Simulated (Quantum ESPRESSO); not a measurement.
# Carriers in MgO, part 5 of 6

Wanted: the gap, valleys, effective masses and constant-relaxation-time transport of MgO.

Quantum ESPRESSO 7.5; DFT PBEsol, scalar-relativistic, plane waves, PseudoDojo norm-conserving pseudopotentials.

So far, gap on the ground-state mesh (eV): step 2 (a first look on a coarse mesh) 3.35; step 3 (relaxation) 3.31. The relaxed cell has a = 3.492, c = 4.194 Å (conventional setting).

### Step 7. Effective masses

Central differences along 13 directions give the curvature at each extremum. Two step lengths are used, which the caption names.

The input, bands.in:

```
&CONTROL
  verbosity = 'high'
  calculation = 'bands'
  prefix      = 'x'
  outdir      = './tmp'
  pseudo_dir  = './pseudo'
/
&SYSTEM
  nbnd = 26
  ibrav       = 0
  nat         = 4
  ntyp        = 2
  ecutwfc     = 84.0
  occupations = 'fixed'
/
&ELECTRONS
  diago_full_acc = .true.
  diago_thr_init = 1.0d-9
  conv_thr         = 1.0d-12
  mixing_beta      = 0.7
  electron_maxstep = 100
/
ATOMIC_SPECIES
 Mg     24.3050  Mg.upf
 O      15.9990  O.upf
CELL_PARAMETERS angstrom
     3.492436128    0.000000000    0.000000000
    -1.746218064    3.024538408    0.000000000
     0.000000000    0.000000000    4.194192828
ATOMIC_POSITIONS crystal
 Mg     0.666666667   0.333333333   0.750000000
 Mg     0.333333333   0.666666667   0.250000000
 O      0.666666667   0.333333333   0.250000000
 O      0.333333333   0.666666667   0.750000000
K_POINTS crystal
 159
   0.000000000  0.000000000  0.000000000 1
   0.004446708 -0.002223354  0.000000000 1
   0.000000000  0.003850962  0.000000000 1
   0.000000000  0.000000000  0.005340212 1
   0.003144297  0.001150893  0.000000000 1
   0.003144297 -0.004295190  0.000000000 1
   0.003144297 -0.001572149  0.003776100 1
   0.003144297 -0.001572149 -0.003776100 1
      [... 151 more points cut here ...]
```

Command:

```sh
$ OMP_NUM_THREADS=1 mpirun -n 4 pw.x -nk 4 -in bands.in > bands.out
```

The log of the run:

```text
[banner, memory and clock lines left out]
Program PWSCF v.7.5

     Atomic positions and unit cell read from directory:
     ./tmp/x.save/

     Message from routine setup:
     using ibrav=0 with symmetry is DISCOURAGED, use correct ibrav instead

     G-vector sticks info

     bravais-lattice index     =            0
     lattice parameter (alat)  =       6.5997  a.u.
     unit-cell volume          =     298.9734 (a.u.)^3
     number of atoms/cell      =            4
     number of atomic types    =            2
     number of electrons       =        32.00
     number of Kohn-Sham states=           26
     kinetic-energy cutoff     =      84.0000  Ry
     charge density cutoff     =     336.0000  Ry
     Exchange-correlation= PBESOL
                           (   1   4  10   8   0   0   0)

     celldm(1)=   6.599748  celldm(2)=   0.000000  celldm(3)=   0.000000
     celldm(4)=   0.000000  celldm(5)=   0.000000  celldm(6)=   0.000000

     crystal axes: (cart. coord. in units of alat)
               a(1) = (   1.000000   0.000000   0.000000 )
               a(2) = (  -0.500000   0.866025   0.000000 )
               a(3) = (   0.000000   0.000000   1.200936 )

     reciprocal axes: (cart. coord. in units 2 pi/alat)
               b(1) = (  1.000000  0.577350 -0.000000 )
               b(2) = (  0.000000  1.154701  0.000000 )
               b(3) = (  0.000000 -0.000000  0.832684 )

     PseudoPot. # 1 for Mg read from file:
     ./pseudo/Mg.upf
     Pseudo is Norm-conserving, Zval = 10.0
     Using radial grid of 1510 points,  4 beta functions with:
                l(1) =   0
                l(2) =   0
                l(3) =   1
                l(4) =   1

     PseudoPot. # 2 for O  read from file:
     ./pseudo/O.upf
     Pseudo is Norm-conserving + core correction, Zval =  6.0
     Using radial grid of  936 points,  5 beta functions with:
                l(1) =   0
                l(2) =   0
                l(3) =   1
                l(4) =   1
                l(5) =   2

     atomic species   valence    mass     pseudopotential
     Mg               10.00    24.30500     Mg( 1.00)
     O                 6.00    15.99900     O ( 1.00)

     24 Sym. Ops., with inversion, found (12 have fractional translation)

   Cartesian axes

     site n.     atom                  positions (alat units)
         1        Mg     tau(   1) = (   0.5000000   0.2886751   0.9007021  )
         2        Mg     tau(   2) = (  -0.0000000   0.5773503   0.3002340  )
         3        O      tau(   3) = (   0.5000000   0.2886751   0.3002340  )
         4        O      tau(   4) = (  -0.0000000   0.5773503   0.9007021  )

   Crystallographic axes

     site n.     atom                  positions (cryst. coord.)
         1        Mg     tau(   1) = (  0.6666667  0.3333333  0.7500000  )
         2        Mg     tau(   2) = (  0.3333333  0.6666667  0.2500000  )
         3        O      tau(   3) = (  0.6666667  0.3333333  0.2500000  )
         4        O      tau(   4) = (  0.3333333  0.6666667  0.7500000  )

     number of k points=   159
                       cart. coord. in units 2pi/alat
        k(    1) = (   0.0000000   0.0000000   0.0000000), wk =   0.0125786
        k(    2) = (   0.0044467  -0.0000000   0.0000000), wk =   0.0125786
        k(    3) = (   0.0000000   0.0044467   0.0000000), wk =   0.0125786
        k(    4) = (   0.0000000   0.0000000   0.0044467), wk =   0.0125786
        k(    5) = (   0.0031443   0.0031443   0.0000000), wk =   0.0125786
        k(    6) = (   0.0031443  -0.0031443   0.0000000), wk =   0.0125786
        [...]

                       cryst. coord.
        k(    1) = (   0.0000000   0.0000000   0.0000000), wk =   0.0125786
        k(    2) = (   0.0044467  -0.0022234   0.0000000), wk =   0.0125786
        k(    3) = (   0.0000000   0.0038510   0.0000000), wk =   0.0125786
        k(    4) = (   0.0000000   0.0000000   0.0053402), wk =   0.0125786
        k(    5) = (   0.0031443   0.0011509   0.0000000), wk =   0.0125786
        k(    6) = (   0.0031443  -0.0042952   0.0000000), wk =   0.0125786
        [...]

     Dense  grid:    31061 G-vectors     FFT dimensions: (  40,  40,  48)

     Dynamical RAM for                 wfc:       1.54 MB

     Dynamical RAM for     wfc (w. buffer):       1.54 MB

     Dynamical RAM for           str. fact:       0.95 MB

     Dynamical RAM for           local pot:       0.00 MB

     Dynamical RAM for          nlocal pot:       2.49 MB

     Dynamical RAM for                qrad:       2.10 MB

     Dynamical RAM for          rho,v,vnew:       3.18 MB

     Dynamical RAM for           G-vectors:       2.01 MB

     Dynamical RAM for          h,s,v(r/c):       0.12 MB

     Dynamical RAM for          <psi|beta>:       0.02 MB

     Dynamical RAM for                 psi:       3.08 MB

     Dynamical RAM for                hpsi:       3.08 MB

     Dynamical RAM for      wfcinit/wfcrot:       3.10 MB

     The potential is recalculated from file :
     ./tmp/x.save/charge-density

     Starting wfcs are   18 randomized atomic wfcs +    8 random wfcs

     Band Structure Calculation
     Davidson diagonalization with overlap

     Computing kpt #:     1  of    40 on this pool

     Computing kpt #:     2  of    40 on this pool

     Computing kpt #:     3  of    40 on this pool

     Computing kpt #:     4  of    40 on this pool

     Computing kpt #:     5  of    40 on this pool

     Computing kpt #:     6  of    40 on this pool

     Computing kpt #:     7  of    40 on this pool

     Computing kpt #:     8  of    40 on this pool

     Computing kpt #:     9  of    40 on this pool

     Computing kpt #:    10  of    40 on this pool

     Computing kpt #:    11  of    40 on this pool

     Computing kpt #:    12  of    40 on this pool

     Computing kpt #:    13  of    40 on this pool

     Computing kpt #:    14  of    40 on this pool

     Computing kpt #:    15  of    40 on this pool

     Computing kpt #:    16  of    40 on this pool

[...]
Computing kpt #:    33  of    40 on this pool

     Computing kpt #:    34  of    40 on this pool

     Computing kpt #:    35  of    40 on this pool

     Computing kpt #:    36  of    40 on this pool

     Computing kpt #:    37  of    40 on this pool

     Computing kpt #:    38  of    40 on this pool

     Computing kpt #:    39  of    40 on this pool

     Computing kpt #:    40  of    40 on this pool

     ethr =  1.00E-09,  avg # of iterations = 18.4

     End of band structure calculation

          k = 0.0000 0.0000 0.0000 (  3899 PWs)   bands (ev):

   -65.9881 -65.9758 -33.0002 -32.9818 -32.9818 -32.9549 -32.9549 -32.9254
   -10.8294  -9.4215   2.3056   4.2221   4.2221   5.1470   5.1470   5.9421
     9.2474  15.2854  17.9649  18.3538  18.3538  21.4495  21.4495  21.5132
    21.5132  22.2388

          k = 0.0044-0.0000 0.0000 (  3899 PWs)   bands (ev):

   -65.9881 -65.9758 -33.0002 -32.9818 -32.9818 -32.9549 -32.9549 -32.9254
   -10.8293  -9.4215   2.3057   4.2219   4.2220   5.1466   5.1471   5.9420
     9.2481  15.2858  17.9647  18.3527  18.3541  21.4488  21.4498  21.5123
    21.5123  22.2403

          k = 0.0000 0.0044 0.0000 (  3899 PWs)   bands (ev):

   -65.9881 -65.9758 -33.0002 -32.9818 -32.9818 -32.9549 -32.9549 -32.9254
   -10.8293  -9.4215   2.3057   4.2219   4.2220   5.1466   5.1471   5.9420
     9.2481  15.2858  17.9647  18.3527  18.3541  21.4488  21.4498  21.5123
    21.5123  22.2403

          k = 0.0000 0.0000 0.0044 (  3899 PWs)   bands (ev):

   -65.9881 -65.9758 -33.0002 -32.9818 -32.9818 -32.9549 -32.9549 -32.9254
   -10.8293  -9.4216   2.3057   4.2222   4.2222   5.1470   5.1470   5.9415
     9.2480  15.2848  17.9655  18.3537  18.3537  21.4486  21.4486  21.5139
    21.5139  22.2390

     [... levels at further points cut ...]
          k = 0.3590 0.5517-0.4420 (  3869 PWs)   bands (ev):

   -65.9812 -65.9811 -33.0101 -33.0097 -32.9787 -32.9747 -32.9361 -32.9357
    -9.7771  -9.7683   2.3331   2.3493   3.3605   3.6114   5.5433   5.5661
    13.8285  14.0001  16.6518  16.7271  18.8753  18.9053  22.9377  23.4663
    24.1535  24.2522

     XML data file, pseudopotentials, collected wavefunctions
```

It took 23 s on 4 MPI ranks of Arm Neoverse V1, shared host; peak memory 0.09 GiB.

Numbers from this step:

```
gap                             : 3.305 eV
least direct gap at the extrema : 3.305 eV
```

Principal masses from central differences at 0.008 and 0.03 1/Å; none where several bands meet, where no mass tensor could be fitted or where the gap at the point is too small for a parabola; 0.04 and 0.08 1/Å away from Γ, extrapolated to zero step, since the plane-wave count jumps with k. Band extrema:

```
      band  point      k1      k2    k3  valleys in the zone  degeneracy  E - E_VBM (eV)  direct gap there (eV)  m1 (m_e)  m2 (m_e)  m3 (m_e)  DOS mass of one valley (m_e)  conductivity mass (m_e)  non-parabolicity (1/eV)
conduction      Γ       0       0     0                    1           1           3.305                  3.305     0.337     0.337     0.371                         0.348                    0.348                        -
   valence      Γ       0       0     0                    1           1               0                  3.305     0.393      2.03      2.04                          1.18                     0.85                        -
   valence      H  0.3333  0.3333  -0.5                    2           2         -0.3733                  8.373         -         -         -                             -                        -                        -
```

Cartesian directions of the cell. Directional masses, by row:

```
      band  point  branch from the edge  offset from the edge (eV)  m along 100 (m_e)  m along 010 (m_e)  m along 001 (m_e)  m along 110 (m_e)  m along 101 (m_e)  m along 011 (m_e)  m along 111 (m_e)
conduction      Γ                     1                          0              0.337              0.337              0.371              0.337              0.353              0.353              0.348
   valence      Γ                     1                          0               2.02               2.02              0.391               2.02               0.66               0.66              0.852
   valence      H                     1                          0               2.54               2.54               1.06               2.54               5.78               5.78               9.12
   valence      H                     2                          0               2.54               2.54               1.06               2.54              0.858              0.858              0.956
```

The band alignment (eV, zero at the valence-band maximum):

```
              energy (eV)
conduction Γ         3.31
   valence Γ         0.00
   valence H        -0.37
   valence H        -0.37
```

The refined gap is 3.305 eV, within a few meV of the value on the ground-state mesh.

[end of part 5 of 6]

[Launcher and loader lines and one remark on files are left out of these logs.]

[Logs are printed without paths, hosts, clocks, repeated set-up lines and the standing remarks that a program may print on its own settings, such as how far it seeks lower states.]

[Hosts, paths, dates, database ids (printed as entryN), source tags and the programs' standing remarks are cut or masked in the printed files.]
